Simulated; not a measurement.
# Preparing ZnO (P6_3mc) as a host crystal, part 2 of 2

Before any defect goes in: ZnO (P6_3mc) at rest, and how it screens a charge.

Plane-wave PAW DFT, PBEsol; relaxation of the host's cell and atoms (the session's first sound run).

So far. Step 3 (Dielectric tensors of the host): The principal values of the electronic dielectric tensor are 5.30, 5.30 and 5.35. The principal values of the static dielectric tensor are 10.12, 10.12 and 10.98.

## (4) Defect free supercell relaxed in its symmetry

This cell, the one that will hold the defects, is built from the relaxed host. Its coarser k-points can move the atoms a little, so it is relaxed from the symmetric sites, as the reference for the test of stability.

This step: plane-wave PAW DFT, PBEsol; relaxation of the defect-free supercell in its symmetry.

System of this step: ZnO (P6_3mc). The cell holds 128 atoms: 64 Zn and 64 O. Cell: a = 15.296 Å, b = 15.296 Å, c = 12.267 Å, α = 125.4°, β = 125.4°, γ = 94.0°.

File pristine.symmetric/input.yaml:

```yaml
crystal:
  lattice:
    - [-9.6913828512, 5.5953224979, 10.4280880956]
    - [9.6913828512, -5.5953224979, 10.4280880956]
    - [3.2304609504, 5.5953224979, -10.4280880956]
  atoms:
    - { symbol: Zn, position: [0.2084942292, 0.0418275626, 0.0] }
    - { symbol: Zn, position: [0.2084942292, 0.2918275626, 0.25] }
    - { symbol: Zn, position: [0.4584942292, 0.0418275626, 0.25] }
    - { symbol: Zn, position: [0.4584942292, 0.2918275626, 0.0] }
    - { symbol: Zn, position: [0.1668275626, 0.0834942292, 0.25] }
    - { symbol: Zn, position: [0.1668275626, 0.3334942292, 0.0] }
    - { symbol: Zn, position: [0.4168275626, 0.0834942292, 0.0] }
    - { symbol: Zn, position: [0.4168275626, 0.3334942292, 0.25] }
    - { symbol: O, position: [0.0532499374, 0.1365832708, 0.25] }
    - { symbol: O, position: [0.0532499374, 0.3865832708, 0.0] }
    - { symbol: O, position: [0.3032499374, 0.1365832708, 0.0] }
    - { symbol: O, position: [0.3032499374, 0.3865832708, 0.25] }
    - { symbol: O, position: [0.0115832708, 0.1782499374, 0.0] }
    - { symbol: O, position: [0.0115832708, 0.4282499374, 0.25] }
    - { symbol: O, position: [0.2615832708, 0.1782499374, 0.25] }
    - { symbol: O, position: [0.2615832708, 0.4282499374, 0.0] }
    - { symbol: Zn, position: [0.2084942292, 0.0418275626, 0.5] }
    - { symbol: Zn, position: [0.2084942292, 0.2918275626, 0.75] }
    - { symbol: Zn, position: [0.4584942292, 0.0418275626, 0.75] }
    - { symbol: Zn, position: [0.4584942292, 0.2918275626, 0.5] }
    - { symbol: Zn, position: [0.1668275626, 0.0834942292, 0.75] }
    - { symbol: Zn, position: [0.1668275626, 0.3334942292, 0.5] }
    - { symbol: Zn, position: [0.4168275626, 0.0834942292, 0.5] }
    - { symbol: Zn, position: [0.4168275626, 0.3334942292, 0.75] }
    - { symbol: O, position: [0.0532499374, 0.1365832708, 0.75] }
    - { symbol: O, position: [0.0532499374, 0.3865832708, 0.5] }
    - { symbol: O, position: [0.3032499374, 0.1365832708, 0.5] }
    - { symbol: O, position: [0.3032499374, 0.3865832708, 0.75] }
    - { symbol: O, position: [0.0115832708, 0.1782499374, 0.5] }
    - { symbol: O, position: [0.0115832708, 0.4282499374, 0.75] }
[... 92 atom lines left out ...]
    - { symbol: O, position: [0.8032499374, 0.6365832708, 0.5] }
    - { symbol: O, position: [0.8032499374, 0.8865832708, 0.75] }
    - { symbol: O, position: [0.5115832708, 0.6782499374, 0.5] }
    - { symbol: O, position: [0.5115832708, 0.9282499374, 0.75] }
    - { symbol: O, position: [0.7615832708, 0.6782499374, 0.75] }
    - { symbol: O, position: [0.7615832708, 0.9282499374, 0.5] }
basis:
  ecutwfc: 420
  xc_grid: 2
hamiltonian:
  xc: pbesol
kpoints:
  mp_grid: { grid: [1, 1, 1] }
scf:
  occupations: { method: fermi_dirac, width: 0.01 }
  max_iter: 100
  lower_state_search: "off"
output:
  forces: true
relax:
  f_tol: 0.015
  max_steps: 60
  escape_saddle: false
checkpoint:
  write: "../pristine.symmetric.run"
  compress: false
  write_wavefunctions: false
  write_every: 100000
```

Run with:

```sh
> dft run input.yaml --threads 32 --pin off --max-ram 131891MiB --backend cuda --events-out ev --progress --plain --runs-dir out
```

Numbers of over 12 decimals in the logs are rounded to 6 here.

What it wrote:

```text
[...]
device memory: the entry about to start is reckoned to put 5.1 GiB on a device that reports 182.5 GiB free
GPU FFT provider: cuFFT
GPU libraries: cuBLAS 13.8.1, cuFFT 12.4.0, cuSOLVER 12.3.2
GPU matrix products: emulated (plane waves: as basis.precision tells), large ones in fixed point in workspaces of 1.00 GiB
Crystal: 128 atoms, lattice volume = 1507.941 Å³
Basis set: ecut = 420 eV, 29507 PW (Γ), exchange–correlation on 216×216×180 points (8 copies of the dense FFT grid, shifted against one another)
Bands: 704, of which v1, the nominal top of the filled ones, is band 576 counted from 1 (575 counted from 0)
Symmetry: 128 space group operations
[...]
k-points: 1
[...]
GPU buffer pool allocated for 1049760 grid points (all kernels)
GPU transforms: local potential and band sums: pruned to the plane-wave sphere, on 108×108×81
[...]
SCF iter   1: F=—  HF=-245895.772364 eV  |Δ(HF+E_count)|=         —  Δρ=1.47e-2  dr2=2.53e0  Hψ=2790
[...]
SCF iter   7: F=-245895.096194 eV  HF=-245895.096193 eV  |Δ(HF+E_count)|=   1.12e-5  Δρ=8.13e-6  dr2=9.46e-7  Hψ=2434
SCF 1 converged in 7 iterations: F = -245895.096194 eV  dr2 = 9.46e-7
[...]
relax step   1: F+E_penalty+E_count = -245895.09619407 eV  Δ(F+E_penalty+E_count) = +0.000e0 eV  max|allowed force component| = 7.593e-3 eV/Å  Δτ_max = 0.0000 Å  (7 SCF iters, dr2 threshold 5.63e-6 eV, accepted)
[...]
SCF iter   4: F=-245895.096194 eV  HF=-245895.096194 eV  |Δ(HF+E_count)|=   1.46e-8  Δρ=1.26e-6  dr2=1.31e-8  Hψ=2345
SCF 2 converged in 4 iterations: F = -245895.096194 eV  dr2 = 1.31e-8
relax step   2: F+E_penalty+E_count = -245895.09619437 eV  Δ(F+E_penalty+E_count) = -3.030e-7 eV  max|allowed force component| = 7.593e-3 eV/Å  Δτ_max = 0.0000 Å  (4 SCF iters, accepted)
SCF converged after 4 iterations
Free energy (F): -245895.096194 eV
[...]
Internal energy: -245895.096194 eV  (E = F + TS)
E sigma→0 (E₀):  -245895.096194 eV
Fermi energy:    7.590877 eV
[...]
--- Forces (eV/Å), atoms counted from 1 ---
  atom   1  Zn    -0.00064924     0.00037484     0.00204346
  atom   2  Zn    -0.00064924     0.00037484     0.00204346
  atom   3  Zn    -0.00064924     0.00037484     0.00204346
  atom   4  Zn    -0.00064924     0.00037484     0.00204346
  atom   5  Zn     0.00064924    -0.00037484     0.00204346
  atom   6  Zn     0.00064924    -0.00037484     0.00204346
  [... 122 more lines of this table ...]
  max |Σ_I F_I| component: 1.04e-4 eV/Å
--- Relaxed structure (2 steps of the walk, 2 accepted, 0 SCFs on fresh bases) ---
  F+E_penalty+E_count = -245895.09619437 eV   max|allowed force component| = 7.593e-3 eV/Å
  atoms:
    - { symbol: Zn, position: [0.208494, 0.041828, 7.567106213695126e-18] }
    - { symbol: Zn, position: [0.208494, 0.2918275626, 0.25] }
    - { symbol: Zn, position: [0.458494, 0.041828, 0.25] }
    - { symbol: Zn, position: [0.458494, 0.2918275626, 8.697035178104987e-18] }
    - { symbol: Zn, position: [0.166828, 0.083494, 0.250000] }
    - { symbol: Zn, position: [0.166828, 0.333494, 1.5070964599807266e-17] }
  [... 122 more lines of this table ...]
```

Run time: 2.3 s. Hardware: 1 × NVIDIA GB200 with 32 threads of Arm Neoverse V2, shared host; peak memory 1.5 GiB; 7.3 s of CPU time.

Hardly anything moved in the relaxation; the energy changed by under 0.2 meV an atom.

## (5) Defect free supercell relaxed from displaced atoms

This step: plane-wave PAW DFT, PBEsol; relaxation of the defect-free supercell from random displacements, a test of the host's stability.

pristine.rattled/input.yaml, as its differences from pristine.symmetric/input.yaml of step 4:

```diff
@@ -58,6 +58,6 @@
   f_tol: 0.015
-  max_steps: 60
-  escape_saddle: false
+  max_steps: 120
+  random_displacement: { amplitude: 0.06, seed: 9469 }
 checkpoint:
-  write: "../pristine.symmetric.run"
+  write: "../pristine.rattled.run"
   compress: false
```

What it wrote:

```text
[...]
Crystal: 128 atoms, lattice volume = 1507.941 Å³
Basis set: ecut = 420 eV, 29507 PW (Γ), exchange–correlation on 216×216×180 points (8 copies of the dense FFT grid, shifted against one another)
Bands: 704, of which v1, the nominal top of the filled ones, is band 576 counted from 1 (575 counted from 0)
Symmetry: 1 space group operations
k-points: 1
[...]
SCF iter   1: F=—  HF=-245893.340479 eV  |Δ(HF+E_count)|=         —  Δρ=1.45e-2  dr2=2.47e0  Hψ=2372
[...]
SCF iter   2: F=—  HF=-245892.711118 eV  |Δ(HF+E_count)|=   6.29e-1  Δρ=1.72e-3  dr2=2.33e-2  Hψ=1347
[...]
SCF iter   7: F=-245892.718468 eV  HF=-245892.718466 eV  |Δ(HF+E_count)|=   9.61e-6  Δρ=1.36e-5  dr2=2.58e-6  Hψ=3011
SCF 1 converged in 7 iterations: F = -245892.718468 eV  dr2 = 2.58e-6
[...]
relax step   1: F+E_penalty+E_count = -245892.71846765 eV  Δ(F+E_penalty+E_count) = +0.000e0 eV  max|allowed force component| = 1.228e0 eV/Å  Δτ_max = 0.0000 Å  (7 SCF iters, dr2 threshold 5.63e-6 eV, accepted)
[...]
relax step   2: F+E_penalty+E_count = -245894.01035371 eV  Δ(F+E_penalty+E_count) = -1.292e0 eV  max|allowed force component| = 7.935e-1 eV/Å  Δτ_max = 0.0337 Å  (6 SCF iters, dr2 threshold 9.42e-5 eV, accepted)
relax step   3: F+E_penalty+E_count = -245895.09551075 eV  Δ(F+E_penalty+E_count) = -1.085e0 eV  max|allowed force component| = 2.556e-2 eV/Å  Δτ_max = 0.0579 Å  (7 SCF iters, dr2 threshold 3.93e-5 eV, accepted)
relax step   4: F+E_penalty+E_count = -245895.09551607 eV  Δ(F+E_penalty+E_count) = -5.316e-6 eV  max|allowed force component| = 2.546e-2 eV/Å  Δτ_max = 0.0000 Å  (4 SCF iters, accepted)
[...]
SCF iter   1: F=—  HF=-245895.093966 eV  |Δ(HF+E_count)|=         —  Δρ=8.09e-4  dr2=3.94e-3  Hψ=1481
[...]
SCF iter   2: F=—  HF=-245895.092551 eV  |Δ(HF+E_count)|=   1.41e-3  Δρ=4.00e-4  dr2=9.45e-4  Hψ=1321
[...]
SCF iter   7: F=-245895.097021 eV  HF=-245895.097021 eV  |Δ(HF+E_count)|=   9.21e-8  Δρ=1.08e-6  dr2=2.43e-8  Hψ=2943
SCF 5 converged in 7 iterations: F = -245895.097021 eV  dr2 = 2.43e-8
relax step   5: F+E_penalty+E_count = -245895.09702089 eV  Δ(F+E_penalty+E_count) = -1.505e-3 eV  max|allowed force component| = 1.150e-3 eV/Å  Δτ_max = 0.0077 Å  (7 SCF iters, accepted)
SCF converged after 7 iterations
Free energy (F): -245895.097021 eV
[...]
Internal energy: -245895.097021 eV  (E = F + TS)
E sigma→0 (E₀):  -245895.097021 eV
Fermi energy:    7.590748 eV
[...]
--- Forces (eV/Å), atoms counted from 1 ---
  atom   1  Zn    -0.00008256    -0.00034527    -0.00038397
  atom   2  Zn    -0.00032100    -0.00029216     0.00033247
  atom   3  Zn    -0.00008028    -0.00013234     0.00019902
  atom   4  Zn    -0.00021305    -0.00014292     0.00013252
  atom   5  Zn     0.00008573    -0.00010034    -0.00002685
  atom   6  Zn    -0.00060782    -0.00023427     0.00037238
  [... 122 more lines of this table ...]
  max |Σ_I F_I| component: 5.43e-6 eV/Å
--- Relaxed structure (5 steps of the walk, 5 accepted, 0 SCFs on fresh bases) ---
  F+E_penalty+E_count = -245895.09702089 eV   max|allowed force component| = 1.150e-3 eV/Å
  atoms:
    - { symbol: Zn, position: [0.208480, 0.041706, -0.000341] }
    - { symbol: Zn, position: [0.208458, 0.291709, 0.249658] }
    - { symbol: Zn, position: [0.458447, 0.041683, 0.249636] }
    - { symbol: Zn, position: [0.458451, 0.291690, -0.000357] }
    - { symbol: Zn, position: [0.167024, 0.083114, 0.249632] }
    - { symbol: Zn, position: [0.167004, 0.333129, -0.000352] }
  [... 122 more lines of this table ...]
```

Elapsed: 4.2 s, on 1 × NVIDIA GB200 with 32 threads; peak memory 1.5 GiB; 18 s of CPU time.

Relaxation path:

```csv
step,energy less that of the first step (eV),largest force component (eV/Å)
1,0.0000,1.2277
2,-1.2919,0.7935
3,-2.3770,0.0256
4,-2.3770,0.0255
5,-2.3786,0.0011
```

The relaxation ends 19 meV an atom lower than the displaced start, with a largest force component of 0.0011 eV/Å.

## (6) Host on a dense mesh

This step: plane-wave PAW DFT, PBEsol; single point of the defect-free host, a test of the k-point sampling.

System of this step: ZnO (P6_3mc). The structure is hexagonal, space group P6_3mc (No. 186). The conventional cell has a = 3.230 Å, b = 3.230 Å, c = 5.214 Å, α = 90.00°, β = 90.00°, γ = 120.00°. Nearest to Zn lie 4 O at 1.97 to 1.98 Å. Nearest to O lie 4 Zn at 1.97 to 1.98 Å. Farther neighbours and most contacts between anions are not listed.

File dense/input.yaml:

```yaml
crystal:
  lattice:
    - [3.2304609504, 0.0, 0.0]
    - [-1.6152304752, 2.797661249, 0.0]
    - [0.0, 0.0, 5.2140440478]
  atoms:
    - { symbol: Zn, position: [0.6666666667, 0.3333333333, 0.5006435836] }
    - { symbol: Zn, position: [0.3333333333, 0.6666666667, 0.0006435836] }
    - { symbol: O, position: [0.6666666667, 0.3333333333, 0.8796664164] }
    - { symbol: O, position: [0.3333333333, 0.6666666667, 0.3796664164] }
basis:
  ecutwfc: 420
  xc_grid: 2
hamiltonian:
  xc: pbesol
kpoints:
  mp_grid: { grid: [10, 10, 6] }
scf:
  occupations: { method: fermi_dirac, width: 0.01 }
  max_iter: 100
  lower_state_search: "off"
checkpoint:
  write: "../dense.run"
  compress: false
  write_wavefunctions: false
  write_every: 100000
```

Run with:

```sh
> dft run input.yaml --threads 32 --pin off --max-ram 131891MiB --backend cpu --events-out ev --progress --plain --runs-dir out
```

What it wrote:

```text
[...]
Crystal: 4 atoms, lattice volume = 47.123 Å³
Basis set: ecut = 420 eV, 941 PW (Γ), exchange–correlation on 48×48×72 points (8 copies of the dense FFT grid, shifted against one another)
Bands: 22, of which v1, the nominal top of the filled ones, is band 18 counted from 1 (17 counted from 0)
Symmetry: 12 space group operations
[...]
k-points: 56 of 600 (time reversal used)
[...]
SCF iter   1: F=—  HF=-7684.282320 eV  |Δ(HF+E_count)|=         —  Δρ=1.58e-2  dr2=9.40e-2  Hψ=5545
[...]
SCF iter   8: F=-7684.257784 eV  HF=-7684.257784 eV  |Δ(HF+E_count)|=   2.65e-8  Δρ=2.64e-6  dr2=3.88e-9  Hψ=3212
SCF 1 converged in 8 iterations: F = -7684.257784 eV  dr2 = 3.88e-9
[...]
SCF converged after 8 iterations
Free energy (F): -7684.257784 eV
[...]
Internal energy: -7684.257784 eV  (E = F + TS)
E sigma→0 (E₀):  -7684.257784 eV
Fermi energy:    7.576342 eV
[...]
```

Elapsed: 0.38 s, on 32 threads; peak memory 0.23 GiB; 6.5 s of CPU time.

## (7) Defect free supercell at the zone centre

The supercell is run at the zone centre, to see how far that sampling misses the dense mesh.

System of this step: ZnO (P6_3mc). The cell holds 128 atoms: 64 Zn and 64 O. Cell: a = 15.296 Å, b = 15.296 Å, c = 12.267 Å, α = 125.4°, β = 125.4°, γ = 94.0°.

pristine.sampling_gamma/input.yaml, as its differences from pristine.rattled/input.yaml of step 5:

```diff
@@ -54,10 +54,4 @@
   lower_state_search: "off"
-output:
-  forces: true
-relax:
-  f_tol: 0.015
-  max_steps: 120
-  random_displacement: { amplitude: 0.06, seed: 9469 }
 checkpoint:
-  write: "../pristine.rattled.run"
+  write: "../pristine.sampling_gamma.run"
   compress: false
```

Run with:

```sh
> dft run input.yaml --threads 32 --pin off --max-ram 131891MiB --backend cuda --events-out ev --progress --plain --runs-dir out
```

What it wrote:

```text
[...]
GPU FFT provider: cuFFT
GPU libraries: cuBLAS 13.8.1, cuFFT 12.4.0, cuSOLVER 12.3.2
[...]
Crystal: 128 atoms, lattice volume = 1507.941 Å³
Basis set: ecut = 420 eV, 29507 PW (Γ), exchange–correlation on 216×216×180 points (8 copies of the dense FFT grid, shifted against one another)
Bands: 704, of which v1, the nominal top of the filled ones, is band 576 counted from 1 (575 counted from 0)
Symmetry: 128 space group operations
[...]
k-points: 1
[...]
GPU buffer pool allocated for 1049760 grid points (all kernels)
[...]
SCF iter   1: F=—  HF=-245895.772367 eV  |Δ(HF+E_count)|=         —  Δρ=1.47e-2  dr2=2.53e0  Hψ=2790
[...]
SCF iter   3: F=—  HF=-245895.093252 eV  |Δ(HF+E_count)|=   3.90e-3  Δρ=9.83e-4  dr2=1.04e-2  Hψ=585
automatic band count: iteration 3 solves 667 bands in place of 704: the levels show a gap, and the empty bands left out lie too high to hold charge; the band table lists the bands solved (type scf.n_extra_bands for more)
SCF iter   4: F=—  HF=-245895.095163 eV  |Δ(HF+E_count)|=   1.91e-3  Δρ=3.71e-4  dr2=1.48e-3  Hψ=987
[...]
SCF iter   8: F=-245895.096194 eV  HF=-245895.096194 eV  |Δ(HF+E_count)|=   1.08e-6  Δρ=1.69e-6  dr2=4.15e-8  Hψ=1862
SCF 1 converged in 8 iterations: F = -245895.096194 eV  dr2 = 4.15e-8
[...]
SCF converged after 8 iterations
Free energy (F): -245895.096194 eV
[...]
Internal energy: -245895.096194 eV  (E = F + TS)
E sigma→0 (E₀):  -245895.096194 eV
Fermi energy:    7.590887 eV
[...]
```

Wall time 1.8 s (1 × NVIDIA GB200 with 32 threads); peak memory 1.4 GiB; 4.2 s of CPU time.

## (8) Outcome

```
primitive cell vectors, lengths                                      : 3.230, 3.230, 5.214 Å
electronic dielectric constant                                       : principal values (5.30, 5.30, 5.35)
static dielectric constant                                           : principal values (10.12, 10.12, 10.98)
gap on the k-mesh of the response run (PBEsol)                       : 0.70 eV
supercell relaxed in its symmetry less the displaced and relaxed one : 0.001 eV
energy an atom at the zone centre alone less that on the dense mesh  : 0.009 eV
```

Step 5: The energy fell by 2.379 eV from the randomly displaced start; the atoms end within 0.005 Å of the sites as typed, once the mean shift is taken out. The displaced cell ends within 0.01 eV of the symmetric one relaxed in its symmetry, so no lower structure shows in this supercell. The k-mesh can miss the band edges, so this gap is an upper bound at this level. All at zero temperature.

[Logs are printed without paths, hosts, clocks, repeated set-up lines and the standing remarks that a program may print on its own settings, such as how far it seeks lower states.]

[Hosts, paths, dates, database ids (printed as entryN), source tags and the programs' standing remarks are cut or masked in the printed files.]

[Runs of the host that timed out are not shown.]

[For some hosts the program warned that the k-mesh of the response run may be too coarse for force constants and the static dielectric constant; such warnings are not always shown.]

[The program warned that the k-mesh of a response run behind this text may be too coarse: force constants, and the static dielectric constant and all else formed from them, are not shown converged.]
